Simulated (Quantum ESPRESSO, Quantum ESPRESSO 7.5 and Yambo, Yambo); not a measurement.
# TlBr (Pm-3m): Bethe-Salpeter spectra with Yambo

Wanted: excitons and ε₂ of TlBr (Pm-3m), with cost.

Main program and level: Quantum ESPRESSO 7.5 and Yambo 5.3.0; PBE and many-body steps on it, plane waves.

## (1) Set-up

Symmetry: Pm-3m, No. 221, cubic system. The conventional cell has a = 3.980 Å, b = 3.980 Å, c = 3.980 Å, α = 90.00°, β = 90.00°, γ = 90.00°. Nearest to Tl lie 8 Br at 3.45 Å. Br has 8 Tl at 3.45 Å nearest. Farther neighbours and most contacts between anions are not listed.

The cell and positions come from the Crystallography Open Database and are kept as given unless a step says otherwise. Spin-orbit coupling is left out unless a step names it.

## (2) Empty states on the mesh, 4×4×4 mesh, 162 bands

This step: Quantum ESPRESSO 7.5; DFT, PBE, plane waves, norm-conserving pseudopotentials.

The sums over transitions need many empty states on a uniform mesh; this step solves for them.

Input file pw.in:

```
&control
  calculation = 'nscf'
  prefix = 'x'
  outdir = 'o'
  pseudo_dir = 'pseudo'
/
&system
  ibrav = 0
  nat = 2
  ntyp = 2
  ecutwfc = 76.0
  nbnd = 162
  force_symmorphic = .true.
/
&electrons
  conv_thr = 1e-9
  electron_maxstep = 80
  diago_full_acc = .true.
  diago_thr_init = 5e-6
/
ATOMIC_SPECIES
  Tl 204.38 Tl.upf
  Br 79.904 Br.upf
CELL_PARAMETERS angstrom
  3.9800000000 0.0000000000 0.0000000000
  0.0000000000 3.9800000000 0.0000000000
  0.0000000000 0.0000000000 3.9800000000
ATOMIC_POSITIONS crystal
  Tl 0.0000000000 0.0000000000 0.0000000000
  Br 0.5000000000 0.5000000000 0.5000000000
K_POINTS automatic
  4 4 4 0 0 0
```

Launch:

```bash
> OMP_NUM_THREADS=1 mpirun -n 4 pw.x -nk 4 -in pw.in > pw.out
```

Log:

```text
Program PWSCF v.7.5 starts

     This program is part of the open-source Quantum ESPRESSO suite
     for quantum simulation of materials; please cite
         "P. Giannozzi et al., J. Phys.:Condens. Matter 21 395502 (2009);
         "P. Giannozzi et al., J. Phys.:Condens. Matter 29 465901 (2017);
         "P. Giannozzi et al., J. Chem. Phys. 152 154105 (2020);
     in publications or presentations arising from this work. More details at

     Atomic positions and unit cell read from directory:
     o/x.save/

     Message from routine setup:
[...]
k = 0.0000 0.0000-0.5000 (  4748 PWs)   bands (ev):

[...]
55.0355  55.1571  55.4642  56.1786  57.0943  57.7847  57.7847  59.0176
     [... 9 further rows ...]
    96.7059  97.5828  98.2717  98.3390  99.8343 100.0237 100.0237 100.1866
   100.1866 100.8100

          k = 0.0000 0.2500 0.2500 (  4741 PWs)   bands (ev):

     [... further k-points ...]

     highest occupied, lowest unoccupied level (ev):     7.5293    9.3938

     XML data file, pseudopotentials, collected wavefunctions

=------------------------------------------------------------------------------=
   JOB DONE.
=------------------------------------------------------------------------------=
```

It took 18 s on 4 MPI ranks of Arm Neoverse V2, shared host; peak memory 0.47 GiB.

This step gave:

| Item | Value |
| --- | --- |
| gap | 1.864 eV |
| k of the valence top | 0, 0, -0.5 |
| k of the conduction bottom | 0, 0, -0.5 |
| least direct gap | 1.864 eV |
| k points computed | 10 |
| lowest point of the top converged band, above the valence top | 91.5119 eV |

On this mesh the gap is 1.864 eV.

The density comes from a self-consistent run that is not shown.

## (3) Conversion and set-up

This step: Yambo 5.3.0; conversion and set-up on PBE, plane waves, norm-conserving pseudopotentials.

The states are converted to the many-body program's format and the q mesh is built.

Launch:

```bash
> (cd o/x.save; p2y > p2y.log; mv SAVE ../..); yambo > setup.log
```

Log:

```text
 Yambo, version 5.3.0

 [02] CORE Variables Setup
 =========================

  [02.01] Unit cells
  ==================

  Cell kind             :  CUB
  Atoms in the cell     :  Tl  Br
  number of Tl atoms    :  1
  number of Br atoms    :  1

  List of atomic masses
  Mass of Tl    :  204.3800
  Mass of Br    :  79.90400

  List of atomic coordinates    : [cc]
  Tl1       :  0.000000  0.000000  0.000000  order 1
  Br1       :  3.760555  3.760555  3.760555  order 2

  Alat factors          :  7.521110  7.521110  7.521110 [a.u.]
  Direct lattice volume :  425.4473 [a.u.]
[...]
IBZ Q-points                                      :  10
 BZ  Q-points                                      :   64

 K/Q-points units:
 rlu = crystal or reduced units; cc = cartesian coordinates; iku = interal k-units

 Q [ 1]         [rlu]:  0.000000  0.000000  0.000000
 Q [ 2]         [rlu]:  0.000000  0.000000  0.250000
 Q [ 3]         [rlu]:  0.000000  0.000000 -0.500000
[...]
Q [ 8]         [rlu]:  0.250000  0.250000 -0.500000
 Q [ 9]         [rlu]:  0.250000 -0.500000 -0.500000
 Q [10]         [rlu]: -0.500000 -0.500000 -0.500000

  [03.01] X indexes
  =================

   [03.01.01] Sigma indexes
   ========================

 [06] Game Over & Game summary
```

## (4) Screening and self-energy, 4×4×4 mesh, 162 bands, screening to 163.3 eV

G0W0 replaces the xc potential by the self-energy, built once from these orbitals. Only a window of levels is corrected, while the sums run over the empty bands that the input names.

This step: G0W0 on PBE, plane waves, norm-conserving pseudopotentials.

Input file gw1.in:

```
HF_and_locXC
gw0
dyson
ppa
em1d
rim_cut
RandQpts= 1000000
RandGvec= 1 RL
EXXRLvcs= 76 Ry
VXCRLvcs= 304 Ry
Chimod= "HARTREE"
% BndsRnXp
 1 | 162 |
%
NGsBlkXp= 12 Ry
% LongDrXp
 1 | 1 | 1 |
%
% GbndRnge
 1 | 162 |
%
DysSolver= "n"
ExtendOut
PPAPntXp= 27.21138 eV
% QPkrange
 3 | 3 | 18 | 21 |
 1 | 1 | 18 | 21 |
%
```

Launch:

```bash
> OMP_NUM_THREADS=1 mpirun -n 4 yambo -F gw1.in -J gw1 -C gw1 > gw1.log
```

Log:

```text
 Yambo, version 5.3.0

 [02] CORE Variables Setup
 =========================

  [... cell, symmetries and grids as in the set-up ...]

  [02.05] Energies & Occupations
  ==============================

  [X] === General ===
  [X] Electronic Temperature                        :  0.000000  0.000000 [eV K]
  [X] Bosonic    Temperature                        :  0.000000  0.000000 [eV K]
  [X] Finite Temperature mode                       : no
  [X] El. density                                   :  0.60275E+24 [cm-3]
[...]
QP @ state[ 1 ] b range                          :  18  21
   QP @ state[ 2 ] K range                          :  3  3
   QP @ state[ 2 ] b range                          :  18  21
   GF energies kind                                 : Perdew, Burke & Ernzerhof(X)+Perdew, Burke & Ernzerhof(C)
   GF WF`s kind                                     : Perdew, Burke & Ernzerhof(X)+Perdew, Burke & Ernzerhof(C)
   Xs energies kind                                 : Perdew, Burke & Ernzerhof(X)+Perdew, Burke & Ernzerhof(C)
   Xs WF`s kind                                     : Perdew, Burke & Ernzerhof(X)+Perdew, Burke & Ernzerhof(C)

 [11] Game Over & Game summary
```

This step gave:

```yaml
g0w0_gap_on_the_points_computed: 3.448 eV
starting_gap_on_the_mesh: 1.864 eV
k_of_the_valence_top: 0, 0, -0.5
k_of_the_conduction_bottom: 0, 0, -0.5
least_direct_g0w0_gap_on_the_computed_points: 3.448 eV
```

The gap on the mesh goes from 1.86 eV to 3.45 eV, a correction of +1.58 eV.

The gap opens by 1.583 eV; the next steps shift the empty bands rigidly by 1.583 eV. The exciton steps add spin-orbit coupling, which this shift does not hold.

## (5) Empty states on the mesh, 4×4×4 mesh, 66 bands

This step: Quantum ESPRESSO 7.5; DFT, PBE with spin-orbit coupling, plane waves, norm-conserving pseudopotentials.

pw.in: that of step 2 with these lines changed.

```diff
@@ -11,4 +11,6 @@
   ecutwfc = 76.0
-  nbnd = 162
+  nbnd = 66
   force_symmorphic = .true.
+  noncolin = .true.
+  lspinorb = .true.
 /
```

Launch:

```bash
> OMP_NUM_THREADS=1 mpirun -n 4 pw.x -nk 4 -in pw.in > pw.out
```

Log:

```text
[banner, memory and clock lines left out]
Program PWSCF v.7.5 starts

     Atomic positions and unit cell read from directory:
     o/x.save/

     Message from routine setup:
     using ibrav=0 with symmetry is DISCOURAGED, use correct ibrav instead

     G-vector sticks info

     bravais-lattice index     =            0
     lattice parameter (alat)  =       7.5211  a.u.
     unit-cell volume          =     425.4473 (a.u.)^3
     number of atoms/cell      =            2
     number of atomic types    =            2
     number of electrons       =        38.00
[...]
-117.5246-117.5246 -77.7633 -77.7633 -57.5539 -57.5539 -57.5537 -57.5537
[...]
25.9296  25.9296

          k = 0.0000 0.0000-0.5000 (  4748 PWs)   bands (ev):

  -117.5246-117.5246 -77.7634 -77.7634 -57.5541 -57.5541 -57.5537 -57.5537
[...]
20.7437  20.7438  21.0538  21.0538  21.5360  21.5360  22.1794  22.1794
    22.3227  22.3227  22.5258  22.5258  22.6228  22.6228  22.7296  22.7296
    26.4875  26.4876

          k = 0.0000 0.2500 0.2500 (  4741 PWs)   bands (ev):

     [... further k-points ...]

     highest occupied, lowest unoccupied level (ev):     7.5656    8.8171

     XML data file, pseudopotentials, collected wavefunctions
```

It took 8.7 s on 4 MPI ranks; peak memory 0.46 GiB; 34 s of CPU time.

This step gave:

```
gap                                                           : 1.252 eV
k of the valence top                                          : 0, 0, -0.5
k of the conduction bottom                                    : -0.5, -0.5, -0.5
least direct gap                                              : 1.652 eV
k points computed                                             : 10
lowest point of the top converged band, above the valence top : 15.92 eV
```

On this mesh the gap is 1.252 eV.

The density comes from a self-consistent run that is not shown, made with spin-orbit coupling and fully relativistic files.

## (6) Conversion and set-up

This step: Yambo 5.3.0; conversion and set-up on PBE with spin-orbit coupling, plane waves, norm-conserving pseudopotentials.

Launch:

```bash
> (cd o/x.save; p2y > p2y.log; mv SAVE ../..); yambo > setup.log
```

Log:

```text
 Yambo, version 5.3.0

 [02] CORE Variables Setup
 =========================

  [02.01] Unit cells
  ==================

  Cell kind             :  CUB
  Atoms in the cell     :  Tl  Br
  number of Tl atoms    :  1
  number of Br atoms    :  1

  List of atomic masses
  Mass of Tl    :  204.3800
  Mass of Br    :  79.90400

  List of atomic coordinates    : [cc]
  Tl1       :  0.000000  0.000000  0.000000  order 1
  Br1       :  3.760555  3.760555  3.760555  order 2

  Alat factors          :  7.521110  7.521110  7.521110 [a.u.]
  Direct lattice volume :  425.4473 [a.u.]
[...]
IBZ Q-points                                      :  10
 BZ  Q-points                                      :   64

 K/Q-points units:
 rlu = crystal or reduced units; cc = cartesian coordinates; iku = interal k-units

 Q [ 1]         [rlu]:  0.000000  0.000000  0.000000
 Q [ 2]         [rlu]:  0.000000  0.000000  0.250000
 Q [ 3]         [rlu]:  0.000000  0.000000 -0.500000
[...]
Q [ 8]         [rlu]:  0.250000  0.250000 -0.500000
 Q [ 9]         [rlu]:  0.250000 -0.500000 -0.500000
 Q [10]         [rlu]: -0.500000 -0.500000 -0.500000

  [03.01] X indexes
  =================

   [03.01.01] Sigma indexes
   ========================

 [06] Game Over & Game summary
```

(Continued in part 2 of 3.)

[Paths, hosts, dates, memory and timing lines, banners, echoed tables and standing remarks are left out of the program output.]

[Logs are printed without paths, hosts, clocks, repeated set-up lines and the standing remarks that a program may print on its own settings, such as how far it seeks lower states.]

[Runs of the session that timed out or met a known fault of the program may be left out.]

[Hosts, paths, dates, database ids (printed as entryN), source tags and the programs' standing remarks are cut or masked in the printed files.]
